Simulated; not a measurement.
# Charge state 0 of F_N in Si3N4 (P6_3/m), part 2 of 2

Aim: the structure, spin and electronic states of F_N in Si3N4 (P6_3/m) with charge 0. The model is a cell of 126 host atoms with 1 N taken out and 1 F put in.

Plane-wave PAW DFT, PBEsol; relaxation and single points of a defect supercell.

So far. Step 2 (Relaxing the atoms, PBEsol): Among the bonds that opened: Si101–F83 1.74 to 2.64 Å.

## (3) Single point

Level of this step: plane-wave PAW DFT, PBEsol; single point of a neutral defect supercell on the structure relaxed with PBEsol; PAW set soft_1.

The relaxed structure is kept and the sampling changed to a 2×2×2 shifted mesh. This run also reports how far each state near the gap is spread.

The sampling is now a 2×2×2 shifted mesh.

Input file q0.point/input.yaml:

```yaml
crystal:
  checkpoint: "../q0.relax.run"
  host: checkpoint
basis:
  ecutwfc: 420
  xc_grid: 2
hamiltonian:
  xc: pbesol
  pseudopotentials: { kind: paw, paw: { folder: soft_1 }, xc_functional: pbe }
kpoints:
  mp_grid: { grid: [2, 2, 2], shift: [0.5, 0.5, 0.5] }
scf:
  occupations: { method: fermi_dirac, width: 0.01 }
  max_iter: 100
output:
  forces: true
  eigenvalues: true
  charged_corrections:
    epsilon: [4.29, 4.29, 4.37]
    static_epsilon: [8.29, 8.29, 8.25]
    defect_position: [0.576408, 0.453208, 0.583333]
  eigenstates: { localisation: true }
  populations: true
  band_densities: [{ bands: [v1, v1] }, { bands: [c1, c1] }]
  write_density: true
  write_potential: true
  volumetric_format: npy
checkpoint:
  read: "../q0.relax.run"
  write: "../q0.point.run"
  compress: false
  write_wavefunctions: false
  write_every: 100000
```

Run with:

```sh
> dft run input.yaml --threads 8 --pin off --max-ram 22609MiB --backend cpu --events-out ev --progress --plain --runs-dir out
```

Numbers of over 12 decimals in the logs are rounded to 6 here.

Log:

```text
[...]
crystal.checkpoint: the structure is that of <dir>, a `relax` run, at its step 17: its result, under pbesol at a charge of 0 e; 126 atoms read, 0 with a starting moment; crystal.structure_sha256 for this input is
[...]
Crystal: 126 atoms, lattice volume = 1318.628 Å³
Basis set: ecut = 420 eV, 25805 PW (Γ), exchange–correlation on 180×180×120 points (8 copies of the dense FFT grid, shifted against one another)
Bands: 415, of which v1, the nominal top of the filled ones, is band 289 counted from 1 (288 counted from 0)
Symmetry: 1 space group operations
[...]
k-points: 4 of 8 (time reversal used)
[...]
iter 1 solved again at ethr=3.52e-8 eV; its pass at ethr=3.10e-3 eV (dr2=2.04e-4 eV) is discarded
[...]
SCF iter   4: F=-61381.426193 eV  HF=-61381.426193 eV  |F-HF|=1.89e-8  |Δ(HF+E_count)|=   3.67e-8  Δρ=1.10e-6  dr2=2.30e-8  ethr=1.73e-11  ⟨swp⟩=14.5  Hψ=11449  notcnv=0
SCF 1 converged in 4 iterations: F = -61381.426193 eV  dr2 = 2.30e-8
[...]
SCF converged after 4 iterations
Free energy (F): -61381.426193 eV
[...]
Internal energy: -61381.426193 eV  (E = F + TS)
E sigma→0 (E₀):  -61381.426193 eV
Fermi energy:    10.403572 eV
[...]
--- Forces (eV/Å), atoms counted from 1 ---
  atom   1  Si     0.00054752    -0.00024573     0.00008523
  atom   2  Si     0.00106123     0.00112882     0.00262168
  [... 38 atoms left out ...]
  atom  41  N      0.00166843    -0.00495303    -0.00087174
  [... 14 atoms left out ...]
  atom  56  Si    -0.00490811     0.00196333    -0.00417457
  [... 2 atoms left out ...]
  atom  59  Si     0.00076951     0.00116438     0.00042829
  [... 6 atoms left out ...]
  atom  66  N     -0.00319822    -0.00188010     0.00098704
  [... 14 atoms left out ...]
  atom  81  N     -0.00553725    -0.00133762    -0.00291808
  [... 1 atom left out ...]
  atom  83  F     -0.00327111    -0.01589019     0.00505654
  [... 17 atoms left out ...]
  atom 101  Si     0.00461529     0.00967703     0.00517900
  [... 6 atoms left out ...]
  atom 108  N      0.00228164    -0.00392637    -0.00057892
  [... 7 atoms left out ...]
  atom 116  N      0.00008863     0.00122178     0.00073047
  [... 8 atoms left out ...]
  atom 125  N      0.00032130    -0.00310907     0.00002078
  [... 1 atom left out ...]
  max |Σ_I F_I| component: 3.99e-5 eV/Å
--- Band table (eV) ---
[...]
[... further k-points left out ...]
--- Löwdin populations: 126 sites ---
  site symbol       q [e]
     0     Si      2.6435
     1     Si      2.6470
  [... 38 atoms left out ...]
    40      N      5.8878
  [... 14 atoms left out ...]
    55     Si      2.5918
  [... 2 atoms left out ...]
    58     Si      2.8510
  [... 6 atoms left out ...]
    65      N      5.8952
  [... 14 atoms left out ...]
    80      N      5.8835
  [... 1 atom left out ...]
    82      F      7.3959
  [... 17 atoms left out ...]
   100     Si      3.1050
  [... 6 atoms left out ...]
   107      N      5.9031
  [... 7 atoms left out ...]
   115      N      5.8895
  [... 8 atoms left out ...]
   124      N      5.8695
  [... 1 atom left out ...]
  spilling = 0.014043 (of n_electrons = 578.000000)
--- Band densities, each state counted as filled ---
  window                                       electrons  max residual (eV)  cut levels
  bands: [v1, v1]                               2.000000             2.1e-9           0
  bands: [c1, c1]                               2.000000             8.7e-5           0
```

The job ended after 2 min (8 threads of Arm Neoverse V2, shared host; peak memory 9.1 GiB).

The column dr2 measures how far the density is from self-consistency, as an energy; F and HF (Harris–Foulkes) agree once it is small.

Under PBEsol at a 2×2×2 shifted mesh the largest force component on this structure is 0.02 eV/Å.

From eigenstates.tsv, first k-point; energies on the run's zero. The participation number counts the atoms that a state is spread over, of 126; bands count from 0.

| spin | band | energy (eV) | occupation | participation | largest share on | share |
| --- | --- | --- | --- | --- | --- | --- |
| both | 283 | 7.623 | 2.00 | 63.3 | N125 | 0.03 |
| both | 284 | 7.748 | 2.00 | 29.0 | N61 | 0.07 |
| both | 285 | 7.777 | 2.00 | 33.1 | N24 | 0.07 |
| both | 286 | 7.832 | 2.00 | 65.6 | N24 | 0.04 |
| both | 287 | 7.911 | 2.00 | 30.0 | N66 | 0.10 |
| both | 288 | 8.688 | 2.00 | 8.3 | Si101 | 0.26 |
| both | 289 | 12.126 | 0.00 | 9.9 | Si101 | 0.23 |
| both | 290 | 12.603 | 0.00 | 102.1 | Si44 | 0.02 |
| both | 291 | 12.668 | 0.00 | 95.8 | Si92 | 0.03 |
| both | 292 | 12.761 | 0.00 | 92.2 | Si56 | 0.04 |
| both | 293 | 12.790 | 0.00 | 64.8 | Si56 | 0.06 |

Under PBEsol at the first k-point of a 2×2×2 shifted mesh, the highest filled state is spread over 8 of 126 atoms, and the lowest empty one, 3.44 eV above it, is spread over 10 of 126 atoms.

Valence electrons by atom (Löwdin), nearest atoms first, with the excess over far atoms of the same element, which can also hold differences between inequivalent host sites (the log counts sites from 0):

| atom | distance from the centre (Å) | electrons | excess |
| --- | --- | --- | --- |
| F83 | 0.99 | 7.396 | - |
| Si59 | 1.61 | 2.851 | 0.208 |
| Si101 | 1.72 | 3.105 | 0.462 |
| Si56 | 2.25 | 2.592 | -0.052 |
| N116 | 2.77 | 5.890 | -0.015 |
| N66 | 2.82 | 5.895 | -0.010 |
| N125 | 2.85 | 5.870 | -0.036 |
| N81 | 2.86 | 5.884 | -0.021 |

Smooth density of the highest filled band in the ac plane at fractional y = 0.453, through the centre, with atoms of Si and N and F within 0.45 Å of it.

Ten steps, logarithmic in the rise over the least value, from '0' (0.00 Å⁻³) to '9' (0.16 Å⁻³), each cell a mean:
```
0000000000000000000026641000000000000
0000000000000000000235520000000000000
0000000000000000001368620000000000000
0000000000000000001256520011000000000
0000000000000000000012221022200000000
0000000000000000000245664113310000000
0000000000000000002467887402320000000
0000000000000000002468998620210000000
0000000000000000000257998740010010000
0000000000000000002545898741000120110
0000000000000000005993788640000110110
0000000000000000123993687520110000000
0000000000000000123351565302210000000
0000000000000000011001343113210000000
0000000000000000000001221022100000000
0000000000000000000012210011000000000
0000000000000000000023210000000000000
0000000000000000000133310000000010000
0000000000000000000124431000000000000
0000000000000000000012320000000000000
0000000000000000000001110000000000000
0000000000000000000012221000000000000
0000000000000000000124432000000000000
0000000000000000000135542000000000000
```
Columns run along a (13.2 Å), rows up along c (8.7 Å). Atoms in or near the plane, at fractional coordinates: Si at (0.35, 0.25), Si at (0.14, 0.08), N at (0.21, 0.25), N at (0.88, 0.25), N at (0.58, 0.26), Si at (0.35, 0.58), Si at (0.14, 0.42), N at (0.21, 0.58), N at (0.88, 0.58), F at (0.51, 0.52), Si at (0.35, 0.92), Si at (0.14, 0.75), N at (0.21, 0.92), N at (0.88, 0.92) and more.

Smooth density of the lowest empty band in the ac plane at fractional y = 0.453, through the centre, with atoms of Si and N and F within 0.45 Å of it.

Ten steps, logarithmic in the rise over the least value, from '0' (0.00 Å⁻³) to '9' (0.22 Å⁻³), each cell a mean:
```
0000000000000000000123321000000000000
0000000010000000000366531000110010000
0000000010000000001479851000110010000
0000000000000000000246531100110000000
0000000000000000012345665310110000000
0000000000000000134678987520000000000
0000000000000000135789998520000000000
0000000000000100135689986410000000000
0000000000000000023567654100000000000
0000000000000000001233222210000000000
0000000000000000013231455420000000000
0000000000000000012553787630000000000
0000000000000000002535888620110000000
0000000000000000001226787511100000000
0000000000000000001125776410100000000
0000000000000000000013454200000000000
0000000000000000000123321000111001000
0000000000000000000245531000110021000
0000000000000000000147641000000011000
0000000000001000112233310000000000000
0000000000000000124556543100000000000
0000000000000000134677765310000000000
0000000000000000134677775310000000000
0000000000000000123456654200000000000
```
Columns run along a (13.2 Å), rows up along c (8.7 Å). Atoms in or near the plane, at fractional coordinates: Si at (0.35, 0.25), Si at (0.14, 0.08), N at (0.21, 0.25), N at (0.88, 0.25), N at (0.58, 0.26), Si at (0.35, 0.58), Si at (0.14, 0.42), N at (0.21, 0.58), N at (0.88, 0.58), F at (0.51, 0.52), Si at (0.35, 0.92), Si at (0.14, 0.75), N at (0.21, 0.92), N at (0.88, 0.92) and more.

Electrostatic potential energy in the ac plane at fractional y = 0.453, through the centre, with atoms of Si and N and F within 0.45 Å of it. With pseudopotentials it is smooth inside the atoms' cores, unlike the true potential.

Values in eV, 13 rows by 16 columns, each cell a mean:
```
 12   8  -2 -27 -10 -23 -10  10   2 -24   6  12   9   0 -21   9
 12   6  -4 -23  -7 -23  -8  11   2 -25   6  12   9   2 -15   9
 10 -11 -20  -2   8   2   8  12  11   4   6  12  12  10   7   8
 10 -12 -18  -3   8   5   9  12  11   4   3  11  12  10   7   8
 11   4  -7 -17  -4 -21  -3  11  11   9   9  12  10   4  -9  10
 12   9  -4 -30 -13 -21 -10   7 -11   8  11  12   8  -2 -24   8
 11  -4 -18  -4   4  -8   4   6 -21  -2   2  11  11   9   4   9
  9 -14 -14  -5   9   7  10  12   8   0   0  11  12  10   7   7
 11  -2 -15  -7   3 -12   2  12   9  -6   8  12  10   7   1  10
 12   9  -2 -31 -14 -20 -12  10   0 -31   3  12   8  -3 -26   8
 11   2 -10 -13   0 -18  -2  11   8  -9   7  12  10   5  -4  10
 10 -13 -16  -5   9   6  10  12  10  -1   0  11  12  10   7   8
 10  -7 -21  -2   7  -1   7  12  10   2   4  12  12   9   7   9
```
Columns run along a (13.2 Å; values clipped at the 3rd and 97th percentile), rows up along c (8.7 Å). Atoms in or near the plane, at fractional coordinates: Si at (0.35, 0.25), Si at (0.14, 0.08), N at (0.21, 0.25), N at (0.88, 0.25), N at (0.58, 0.26), Si at (0.35, 0.58), Si at (0.14, 0.42), N at (0.21, 0.58), N at (0.88, 0.58), F at (0.51, 0.52), Si at (0.35, 0.92), Si at (0.14, 0.75), N at (0.21, 0.92), N at (0.88, 0.92) and more.

## (4) Summary of results

| Property | Result |
| --- | --- |
| charge | 0 |
| total moment | none, the run has no spin polarisation |
| energy gained in the first finished relaxation of this state as set up | 8.62 eV, from the randomly displaced start |
| largest displacement from the ideal sites | 0.99 Å |
| neighbours of F83 | Si 1.74, Si 1.86, N 2.27, N 2.42, N 2.45, Si 2.55, N 2.60 Å |
| move of F83 off its site | 0.99 Å |
| highest filled state at the first k-point | spread over 8 of 126 atoms |
| lowest empty state at the first k-point | 3.44 eV above it, spread over 10 of 126 atoms |

In words: At charge 0 the cell relaxes by 8.62 eV from its start (a figure that depends in part on that start) in its first finished relaxation; after the last one (PBEsol) atoms stand up to 0.99 Å from the ideal sites; at the first k-point the highest filled state is spread over 8 of 126 atoms and the lowest empty one lies 3.44 eV above it. place-levels (PBEsol) holds charge 0 at 0 μB, and puts (+1/0) at 1.34 eV (no change of the lowest state) and (0/−1) at 3.04 eV above the valence top, with a gap of 4.19 eV. The energy fell by 8.618 eV from the randomly displaced start; against the sites as typed, F83 ends farthest off, by 0.99 Å, once the mean shift is taken out. F83 ends 0.99 Å from where it was put, so the defect's name tells the start alone. What this leaves open: the images are only 8.7 Å apart; PBEsol makes the gap too small and tends to spread out bound carriers.

[Logs are printed without paths, hosts, clocks, repeated set-up lines and the standing remarks that a program may print on its own settings, such as how far it seeks lower states.]

[Hosts, paths, dates, database ids (printed as entryN), source tags and the programs' standing remarks are cut or masked in the printed files.]

[A defect's name tells the site on which it was built; relaxed atoms can leave that site.]

[For some hosts the program warned that the k-mesh of the response run may be too coarse for force constants and the static dielectric constant; such warnings are not shown here.]
